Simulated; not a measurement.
# Magnetic state of MnGa4 from several starts

Does MnGa4 prefer parallel or opposed moments?

Program: an electronic-structure code. Level of theory: PBEsol; plane-wave spin-polarised DFT, collinear, PAW, self-consistent single point; PAW set soft_1. Results are calculated unless marked as measured.

**What experiment says.**

For MnGa4, cubic PtHg4 type (annealed stoichiometric polycrystalline sample, 1.5 K), “Antiferromagnetic ground state in the MnGa4 intermetallic compound” (2018, arxiv:1802.03256) gives, by neutron powder diffraction: moment (ordered moment per Mn) 0.8 ± 0.03 μB.

### 1. Set-up

The structure is cubic, space group Im-3m (No. 229). Conventional cell: a = 5.544 Å, b = 5.544 Å, c = 5.544 Å, α = 90.00°, β = 90.00°, γ = 90.00°. Nearest to Mn lie 8 Ga at 2.40 Å. Nearest to Ga lie 2 Mn at 2.40 Å. Farther neighbours are not listed.

As a file:

```cif
data_structure
_symmetry_space_group_name_H-M 'P 1'
_symmetry_Int_Tables_number 1
_cell_length_a 4.8010
_cell_length_b 4.8010
_cell_length_c 4.8010
_cell_angle_alpha 109.471
_cell_angle_beta 109.471
_cell_angle_gamma 109.471
_cell_volume 85.19
loop_
_atom_site_label
_atom_site_type_symbol
_atom_site_fract_x
_atom_site_fract_y
_atom_site_fract_z
_atom_site_occupancy
Mn1 Mn 0.00000 0.00000 0.00000 1
Ga2 Ga 0.00000 0.00000 0.50000 1
Ga3 Ga 0.00000 0.50000 0.00000 1
Ga4 Ga 0.50000 0.00000 0.00000 1
Ga5 Ga 0.50000 0.50000 0.50000 1
```

### 2. Order 1, typed as ferro +

The density is converged from the given moments; the state reached depends on that start.

All moments start parallel, the simplest order.

input.yaml reads:

```yaml
crystal:
  lattice:
    - [-2.77186439, 2.77186439, 2.77186439]
    - [2.77186439, -2.77186439, 2.77186439]
    - [2.77186439, 2.77186439, -2.77186439]
  atoms:
    - { symbol: Mn, position: [0.0, 0.0, 0.0], spin: 3.5 }
    - { symbol: Ga, position: [0.0, 0.0, 0.5] }
    - { symbol: Ga, position: [0.0, 0.5, 0.0] }
    - { symbol: Ga, position: [0.5, 0.0, 0.0] }
    - { symbol: Ga, position: [0.5, 0.5, 0.5] }
magnetization:
  spin_polarized: true
kpoints:
  mp_grid: { grid: [10, 10, 10] }
hamiltonian:
  xc: pbesol
  pseudopotentials: { kind: paw, paw: { folder: soft_1 }, xc_functional: pbe }
scf:
  occupations: { method: fermi_dirac, width: 0.1 }
  lower_state_search: "off"
checkpoint:
  write: ground.run
  compress: false
  write_wavefunctions: false
  write_every: 100000
```

The run is started by

```sh
> dft run input.yaml --threads 4 --pin off --max-ram 8192MiB --backend cpu --events-out ev --progress --plain --runs-dir out
```

Numbers of over 12 decimals in the logs are rounded to 6 here.

The log of the run:

```text
Engine: dft, aarch64-unknown-linux-gnu
Pseudopotentials: kind: paw
Pseudopotential: Mn, paw, valence charge 15, recommended cutoff 420 eV (normal), soft_1/Mn.paw
Pseudopotential: Ga, paw, valence charge 13, recommended cutoff 420 eV (normal), soft_1/Ga.paw
Functional definition: PBEsol
  exchange = pbesol_x
  correlation = pbesol_c
Crystal: 5 atoms, lattice volume = 85.188 Å³
Basis set: ecut = 420 eV, 1601 PW (Γ)
Bands: 43, of which v1, the nominal top of the filled ones, is band 34 counted from 1 (33 counted from 0)
Symmetry: 48 space group operations
Space group: Im-3m (ITA 229), of the structure as read, at distance tolerance 4.4e-5 Å
Magnetic group: BNS 229.140 (UNI 1642), of the structure as read, at distance tolerance 4.4e-5 Å
k-points: 47 of 1000
Non-local potential: Mn, projectors of the file, l = 0: 3, l = 1: 2, l = 2: 3, l = 3: 1
Non-local potential: Ga, projectors of the file, l = 0: 2, l = 1: 2, l = 2: 3, l = 3: 1
PAW form: soft (Blöchl's): semilocal exchange-correlation on the pseudo side does not see the compensation charge
PAW frozen core: Mn, regenerated for the run's functional, and the local potential with it (the file was generated under x = pbe(κ = 0.804, μ = 0.219515), c = pbe(β = 0.066725))
PAW frozen core: Ga, regenerated for the run's functional, and the local potential with it (the file was generated under x = pbe(κ = 0.804, μ = 0.219515), c = pbe(β = 0.066725))
PAW one-centre angular grid: Mn, 590 points (default); XC on 64 Gauss nodes
PAW one-centre angular grid: Ga, 590 points (default); XC on 64 Gauss nodes
Initial density: superposition of atomic densities (chi_scale 0.1, normalization cell)
Starting moments: Σ|m| = 3.5 μB on 1 of 5 sites
Initial wavefunctions: pseudopotential atomic-orbital guess
Functional: x = pbesol(κ = 0.804, μ = 0.123457), c = pbesol(β = 0.046)
SCF iter   1: F=—  HF=-18845.090102 eV  |F-HF|=—  |Δ(HF+E_count)|=         —  Δρ=1.45e-1 (↑2.42e-2 ↓1.45e-1)  dr2=3.28e1  dr2_m=3.92e0  M=0.999 μB ∫|m|=1.850 μB  β_m=0.30  ethr=3.10e-3  ⟨swp⟩=6.3  Hψ=14233  notcnv=0  defer=10
preconditioner: auto → Kerker (q_TF=auto, 2.621 Å⁻¹)  [metal: Δε(μ)=0.023 eV  Ē_g=14.557 eV  σ=0.100 eV  W_gap=0.06  n_scr=18 (ndim 8)  ℏωp=30.9 eV  f_vac=0.000  D(μ)=1.32/eV (n_scr^D=12)]
spin=Collinear: Kerker preconditioning applied to the charge; magnetization (m = ρ↑ − ρ↓) channel mixes plain (no charge-response kernel on spin).
SCF iter   2: F=—  HF=-18843.172173 eV  |F-HF|=—  |Δ(HF+E_count)|=    1.92e0  Δρ=1.11e-1 (↑1.11e-1 ↓3.63e-2)  dr2=5.11e0  dr2_m=3.58e0  M=0.931 μB ∫|m|=2.268 μB  β_m=0.30  ethr=3.10e-3  ⟨swp⟩=3.2  Hψ=9319  notcnv=0  defer=163
Mixer restart at iter 2: flushing history
spin-set hold released at iteration 2 (the charge has settled, or the pull on large starting moments outlasts its swing): the magnetisation degrees of freedom join the quasi-Newton model from the next iteration; the mixer history was flushed
SCF iter   3: F=—  HF=-18842.861744 eV  |F-HF|=—  |Δ(HF+E_count)|=   3.10e-1  Δρ=7.27e-2 (↑2.90e-2 ↓7.27e-2)  dr2=5.96e0  dr2_m=1.77e0  M=0.962 μB ∫|m|=2.037 μB  β_m=0.36  ethr=3.10e-3  ⟨swp⟩=3.0  Hψ=9096  notcnv=0  defer=137
SCF iter   4: F=—  HF=-18842.726487 eV  |F-HF|=—  |Δ(HF+E_count)|=   1.35e-1  Δρ=6.60e-2 (↑6.60e-2 ↓2.04e-2)  dr2=1.98e0  dr2_m=1.22e0  M=0.861 μB ∫|m|=1.870 μB  β_m=0.20  ethr=3.10e-3  ⟨swp⟩=2.9  Hψ=5581  notcnv=0  defer=141
SCF iter   5: F=—  HF=-18842.550066 eV  |F-HF|=—  |Δ(HF+E_count)|=   1.76e-1  Δρ=2.97e-2 (↑2.97e-2 ↓2.00e-2)  dr2=3.83e-1  dr2_m=4.29e-1  M=0.814 μB ∫|m|=1.592 μB  β_m=0.53  ethr=2.95e-3  ⟨swp⟩=2.5  Hψ=5899  notcnv=0  defer=139
SCF iter   6: F=—  HF=-18842.580688 eV  |F-HF|=—  |Δ(HF+E_count)|=   3.06e-2  Δρ=1.22e-2 (↑1.22e-2 ↓4.34e-3)  dr2=3.07e-1  dr2_m=1.36e-2  M=0.598 μB ∫|m|=0.956 μB  β_m=0.56  ethr=5.72e-4  ⟨swp⟩=2.8  Hψ=6992  notcnv=0  defer=139
SCF iter   7: F=—  HF=-18842.566423 eV  |F-HF|=—  |Δ(HF+E_count)|=   1.43e-2  Δρ=2.59e-3 (↑2.44e-3 ↓2.59e-3)  dr2=5.45e-3  dr2_m=3.76e-3  M=0.581 μB ∫|m|=0.852 μB  β_m=0.77  ethr=4.58e-4  ⟨swp⟩=1.8  Hψ=4842  notcnv=0  defer=130
SCF iter   8: F=—  HF=-18842.569578 eV  |F-HF|=—  |Δ(HF+E_count)|=   3.15e-3  Δρ=2.30e-3 (↑2.30e-3 ↓1.42e-3)  dr2=3.12e-3  dr2_m=2.42e-3  M=0.563 μB ∫|m|=0.798 μB  β_m=0.74  ethr=8.14e-6  ⟨swp⟩=2.0  Hψ=7295  notcnv=0  defer=123
SCF iter   9: F=—  HF=-18842.570146 eV  |F-HF|=—  |Δ(HF+E_count)|=   5.68e-4  Δρ=1.99e-3 (↑1.99e-3 ↓4.14e-4)  dr2=3.32e-3  dr2_m=1.00e-3  M=0.541 μB ∫|m|=0.745 μB  β_m=0.75  ethr=4.66e-6  ⟨swp⟩=2.0  Hψ=6708  notcnv=0  defer=123
SCF iter  10: F=—  HF=-18842.570775 eV  |F-HF|=—  |Δ(HF+E_count)|=   6.29e-4  Δρ=1.46e-3 (↑1.46e-3 ↓3.90e-4)  dr2=3.31e-3  dr2_m=2.55e-4  M=0.517 μB ∫|m|=0.695 μB  β_m=0.88  ethr=4.66e-6  ⟨swp⟩=2.0  Hψ=4223  notcnv=0  defer=118
SCF iter  11: F=—  HF=-18842.570835 eV  |F-HF|=—  |Δ(HF+E_count)|=   6.04e-5  Δρ=3.10e-4 (↑3.10e-4 ↓7.62e-5)  dr2=1.27e-4  dr2_m=1.95e-5  M=0.496 μB ∫|m|=0.658 μB  β_m=0.94  ethr=4.66e-6  ⟨swp⟩=1.5  Hψ=4108  notcnv=0  defer=117
SCF iter  12: F=—  HF=-18842.570844 eV  |F-HF|=—  |Δ(HF+E_count)|=   8.22e-6  Δρ=8.21e-5 (↑3.12e-5 ↓8.21e-5)  dr2=4.54e-6  dr2_m=2.01e-6  M=0.490 μB ∫|m|=0.649 μB  β_m=0.97  ethr=1.89e-7  ⟨swp⟩=1.6  Hψ=4228  notcnv=0  defer=115
SCF iter  13: F=—  HF=-18842.570848 eV  |F-HF|=—  |Δ(HF+E_count)|=   4.85e-6  Δρ=8.18e-5 (↑8.18e-5 ↓5.55e-5)  dr2=1.86e-5  dr2_m=1.44e-7  M=0.487 μB ∫|m|=0.644 μB  β_m=0.97  ethr=6.78e-9  ⟨swp⟩=2.2  Hψ=6355  notcnv=0  defer=117
iter 14 did not close the SCF: its close was put off for a magnetic moment that had not settled (scf_convergence_deferred on its scf_iter line)
SCF iter  14: F=-18842.570847 eV  HF=-18842.570847 eV  |F-HF|=1.13e-8  |Δ(HF+E_count)|=   1.11e-6  Δρ=4.65e-6 (↑3.46e-6 ↓4.65e-6)  dr2=4.63e-8  dr2_m=2.42e-9  M=0.487 μB ∫|m|=0.644 μB  β_m=0.98  ethr=1.49e-10  ⟨swp⟩=2.1  Hψ=11703  notcnv=0
SCF iter  15: F=-18842.570847 eV  HF=-18842.570847 eV  |F-HF|=9.60e-10  |Δ(HF+E_count)|=   2.23e-9  Δρ=1.51e-6 (↑8.80e-7 ↓1.51e-6)  dr2=4.65e-9  dr2_m=2.42e-10  M=0.487 μB ∫|m|=0.644 μB  ethr=6.92e-11  ⟨swp⟩=1.1  Hψ=10431  notcnv=0
SCF 1 converged in 15 iterations: F = -18842.570847 eV  dr2 = 4.65e-9
  greatest PAW one-centre occupation: 1.000 electrons in one spin orbital (limit 2), on the Mn atom at site 0 (counted from 0), in its partial waves of l = 0
SCF converged after 15 iterations
Magnetization: 0.4871 μB (33.7435 up, 33.2565 down)
Absolute magnetization: 0.6393 μB (∫|ρ↑−ρ↓|, with the PAW one-centre terms)
Spin contamination: 0.0286 ħ² per cell (⟨S²⟩ above its minimum at these occupations)
Per-site moments (μB) at R_I (Å): [(0.511587, 0.990208), (-0.0079784, 0.990208), (-0.0079784, 0.990208), (-0.0079784, 0.990208), (-0.0079784, 0.990208)]
Free energy (F): -18842.570847 eV
Harris-Foulkes:  -18842.570847 eV  (|F-HF|=9.60e-10)
Internal energy: -18842.491390 eV  (E = F + TS)
E sigma→0 (E₀):  -18842.531119 eV
Entropy (-TS):   -0.079457 eV (-15.891 meV/atom)
Fermi energy:    11.048726 eV
--- Per-component energies (eV) ---
  E_band       = -380.429245
  E_kinetic    = 771.619479
  E_local      = -7859.182761  (includes V_loc(G=0)·N_el)
  E_nonlocal   = 81.717737
  E_hartree    = 4474.623148
  E_xc         = -364.159107
  E_vxc        = -368.873376  (∫ρ·V_xc dr)
  E_paw        = -9092.948652  (= ΣΔE_a)
  E_vpaw       = -1954.960478  (= ΣTr[D̂ρ^β])
  E_aug_tail   = -0.000848  (compensation charges beyond the density's cutoff)
  E_ewald      = -6857.781953
  E_core_change = 3.621567  (= ΣΔE_core)
  E_smearing   = -0.079457  (= −TS)
  E_closure    = -0.000000  (closes the sum)
  Σ components = -18842.570847   (vs F -18842.570847, Δ=0.00e0)
```

Elapsed: 7.6 s, on 4 threads of Arm Neoverse V2, shared host; peak memory 0.54 GiB.

The column dr2 measures how far the density is from self-consistency, as an energy; F and HF (Harris–Foulkes) agree once it is small.

Site moment by atom:

| atom | site moment (μB) |
| --- | --- |
| Mn1 | 0.512 |
| Ga2 | -0.008 |
| Ga3 | -0.008 |
| Ga4 | -0.008 |
| Ga5 | -0.008 |

The run ends ferromagnetic, with moments up to 0.512 μB.

### 3. Start 2: antiferro q=(1/2,1/2,1/2) +−

Wavevectors q are in fractions of the reciprocal vectors of the first cell as typed.

Opposed moments come next; the k mesh has the same density, so that energies compare.

The cell is doubled to 10 atoms to hold this order.

input.yaml, the sections that differ from step 2:

```yaml
crystal:
  lattice:
    - [-5.54372878, 5.54372878, 5.54372878]
    - [0.0, 0.0, 5.54372878]
    - [0.0, 5.54372878, 0.0]
  atoms:
    - { symbol: Mn, position: [0.0, 0.0, 0.0], spin: 3.5 }
    - { symbol: Mn, position: [0.5, 0.0, 0.0], spin: -3.5 }
    - { symbol: Ga, position: [0.75, 0.0, 0.5] }
    - { symbol: Ga, position: [0.25, 0.0, 0.5] }
    - { symbol: Ga, position: [0.75, 0.5, 0.0] }
    - { symbol: Ga, position: [0.25, 0.5, 0.0] }
    - { symbol: Ga, position: [0.25, 0.0, 0.0] }
    - { symbol: Ga, position: [0.75, 0.0, 0.0] }
    - { symbol: Ga, position: [0.75, 0.5, 0.5] }
    - { symbol: Ga, position: [0.25, 0.5, 0.5] }
kpoints:
  mp_grid: { grid: [5, 10, 10] }
# magnetization, hamiltonian, scf, checkpoint: as in step 2
```

The log of the run:

```text
[...]
Crystal: 10 atoms, lattice volume = 170.375 Å³
Basis set: ecut = 420 eV, 3287 PW (Γ)
Bands: 85, of which v1, the nominal top of the filled ones, is band 67 counted from 1 (66 counted from 0)
[... 1 set-up line as in the run before ...]
[...]
k-points: 28 of 500
[...]
Starting moments: Σ|m| = 7 μB on 2 of 10 sites
Starting magnetic order: antiferromagnet; a translation exchanges its spin sublattices: spin-degenerate at every k-point
[...]
SCF iter   1: F=—  HF=-37690.028459 eV  |F-HF|=—  |Δ(HF+E_count)|=         —  Δρ=9.98e-2 (↑9.98e-2 ↓9.98e-2)  dr2=5.86e1  dr2_m=7.49e0  M=0.000 μB ∫|m|=3.678 μB  β_m=0.30  ethr=3.10e-3  ⟨swp⟩=5.6  Hψ=7969  notcnv=0  defer=30
[...]
SCF iter  15: F=-37685.191839 eV  HF=-37685.191839 eV  |F-HF|=8.88e-10  |Δ(HF+E_count)|=  6.55e-11  Δρ=3.58e-7 (↑3.58e-7 ↓3.58e-7)  dr2=9.48e-10  dr2_m=4.19e-12  M=0.000 μB ∫|m|=2.550 μB  ethr=1.16e-11  ⟨swp⟩=1.0  Hψ=4788  notcnv=0
SCF 1 converged in 15 iterations: F = -37685.191839 eV  dr2 = 9.48e-10
[...]
SCF converged after 15 iterations
an eigenvalue changed by more than its tolerance at an iteration that met the thresholds in force, so the SCF went on 1 time: the last check found none over its tolerance
Magnetization: 0.0000 μB (67.0000 up, 67.0000 down)
Absolute magnetization: 2.5642 μB (∫|ρ↑−ρ↓|, with the PAW one-centre terms)
[...]
Per-site moments (μB) at R_I (Å): [(1.002621, 0.990208), (-1.002621, 0.990208), (-2.932603837061938e-17, 0.990208), (3.1000348698583985e-17, 0.990208), (1.4773584346613817e-17, 0.990208), (-1.3099274018649255e-17, 0.990208), (4.277987160762272e-17, 0.990208), (1.0382374779793957e-16, 0.990208), (2.7482274963798193e-18, 0.990208), (-4.42253782434441e-18, 0.990208)]
Free energy (F): -37685.191839 eV
[...]
Internal energy: -37685.072382 eV  (E = F + TS)
E sigma→0 (E₀):  -37685.132110 eV
Entropy (-TS):   -0.119457 eV (-11.946 meV/atom)
Fermi energy:    11.038961 eV
[...]
```

Elapsed: 13 s, on 4 threads; peak memory 1 GiB.

Site moment by atom:

| atom | site moment (μB) |
| --- | --- |
| Mn1 | 1.00 |
| Mn2 | -1.00 |
| Ga3 | 0.00 |
| Ga4 | 0.00 |
| Ga5 | 0.00 |
| Ga6 | 0.00 |
| Ga7 | 0.00 |
| Ga8 | 0.00 |
| Ga9 | 0.00 |
| Ga10 | 0.00 |

The run ends antiferromagnetic, with moments up to 1.00 μB, 5.01 meV an atom below the first run in free energy.

### 4. Start 3: antiferro q=(0,0,1/2) +−

The density is converged from the given moments; the state reached depends on that start.

The cell is doubled to 10 atoms to hold this order.

This run holds the same structure in another cell (a 9.602 → 4.801 Å, b 5.544 → 4.801 Å, c 5.544 → 9.602 Å, α 90.0 → 109.5°, β 54.7 → 109.5°, γ 54.7 → 109.5°).

input.yaml, the sections that differ from step 3:

```yaml
crystal:
  lattice:
    - [-2.77186439, 2.77186439, 2.77186439]
    - [2.77186439, -2.77186439, 2.77186439]
    - [5.54372878, 5.54372878, -5.54372878]
  atoms:
    - { symbol: Mn, position: [0.0, 0.0, 0.0], spin: 3.5 }
    - { symbol: Mn, position: [0.0, 0.0, 0.5], spin: -3.5 }
    - { symbol: Ga, position: [0.0, 0.0, 0.25] }
    - { symbol: Ga, position: [0.0, 0.0, 0.75] }
    - { symbol: Ga, position: [0.0, 0.5, 0.0] }
    - { symbol: Ga, position: [0.0, 0.5, 0.5] }
    - { symbol: Ga, position: [0.5, 0.0, 0.0] }
    - { symbol: Ga, position: [0.5, 0.0, 0.5] }
    - { symbol: Ga, position: [0.5, 0.5, 0.25] }
    - { symbol: Ga, position: [0.5, 0.5, 0.75] }
kpoints:
  mp_grid: { grid: [10, 10, 5] }
# magnetization, hamiltonian, scf, checkpoint: as in step 3
```

The log of the run:

```text
[...]
Crystal: 10 atoms, lattice volume = 170.375 Å³
Basis set: ecut = 420 eV, 3275 PW (Γ)
Bands: 85, of which v1, the nominal top of the filled ones, is band 67 counted from 1 (66 counted from 0)
Symmetry: 8 space group operations
[...]
k-points: 93 of 500
[...]
Starting moments: Σ|m| = 7 μB on 2 of 10 sites
[...]
Free energy (F): -37685.127831 eV
[...]
Internal energy: -37684.926958 eV  (E = F + TS)
E sigma→0 (E₀):  -37685.027395 eV
Entropy (-TS):   -0.200874 eV (-20.087 meV/atom)
Fermi energy:    11.086190 eV
[...]
[key lines of the parts left out:]
SCF converged after 21 iterations
Magnetization: 0.0000 μB (67.0000 up, 67.0000 down)
```

It took 34 s on 4 threads; peak memory 1.7 GiB.

Site moment by atom:

| atom | site moment (μB) |
| --- | --- |
| Mn1 | 0.0001 |
| Mn2 | -0.0001 |
| Ga3 | 0.0000 |
| Ga4 | 0.0000 |
| Ga5 | 0.0000 |
| Ga6 | 0.0000 |
| Ga7 | 0.0000 |
| Ga8 | 0.0000 |
| Ga9 | 0.0000 |
| Ga10 | 0.0000 |

The run ends non-magnetic by the rule used here (no moment over 0.15 μB; the largest is 0.000), 1.39 meV an atom above the first run in free energy.

### 5. Energies of the orders

Lowest of the starts tried; no proof of the ground state; «order kept» is no where a typed moment turned over or fell under 0.15 μB. Ranking, by row:

| typed order | final state | order kept | energy over the lowest (meV an atom) | energy (meV a magnetic atom) | largest moment (μB) | net moment (μB a cell) | atoms |
| --- | --- | --- | --- | --- | --- | --- | --- |
| antiferro q=(1/2,1/2,1/2) +- | antiferromagnetic | yes | 0 | 0 | 1.003 | 0 | 10 |
| ferro + | ferromagnetic | yes | 5.014 | 25.07 | 0.512 | 0.487 | 5 |
| antiferro q=(0,0,1/2) +- | non-magnetic | no | 6.401 | 32 | 0 | 0 | 10 |

### 6. Results

| Property | Result |
| --- | --- |
| lowest state found | antiferromagnetic (typed antiferro q=(1/2,1/2,1/2) +−) |
| largest site moment in that state | 1.00 μB |
| net moment a cell in that state | 0 μB |
| next state | ferromagnetic, 25.1 meV a magnetic atom higher |

What this shows: Of the runs that finished, the antiferromagnetic state from the start «antiferro q=(1/2,1/2,1/2) +−» lies lowest, with moments up to 1.00 μB, 25 meV a magnetic atom below the next, a ferromagnetic state. 1 of 3 starts lost or turned typed moments, so their energies belong to the state reached, not the one typed. These are free energies at a smearing of 0.1 eV; extrapolated to zero width the step to the next state is 34.9 meV a magnetic atom.

To bear in mind: Only free energies at a smearing of 0.1 eV are compared; with states at the Fermi level the differences shift at zero width. Only 3 distinct end states were reached, which is no proof of the ground state: further patterns and wavevectors are not in the ranking. Computed site moments are spin alone, inside a sphere; measured ones hold the orbital part as well. The cell is a computed entry of a database, at its computed volume; whether it is the phase that this substance takes at low temperature was not checked, so the results belong to this structure alone. The program's own search for lower states was off in the run that this rests on.

Comparison with the measured values:

```
        quantity  measured          PBEsol
moment (Mn) (μB)       0.8  1.00 (+25.3 %)
```

Measured values from arxiv:1802.03256 (2018).

**Verdict.** The moment is off by +25.3 %. No cell relaxation is part of this session.

[Logs and program files are shortened in this print: banners, set-up blocks, solver, clock and traceback lines can be left out without a mark of their own.]

[Logs are printed without paths, hosts, clocks, repeated set-up lines and the standing remarks that a program may print on its own settings, such as how far it seeks lower states.]

[Hosts, paths, dates, database ids (printed as entryN), source tags and the programs' standing remarks are cut or masked in the printed files.]

[Where a cell is said to come from a database of computed structures, the database is the Materials Project.]
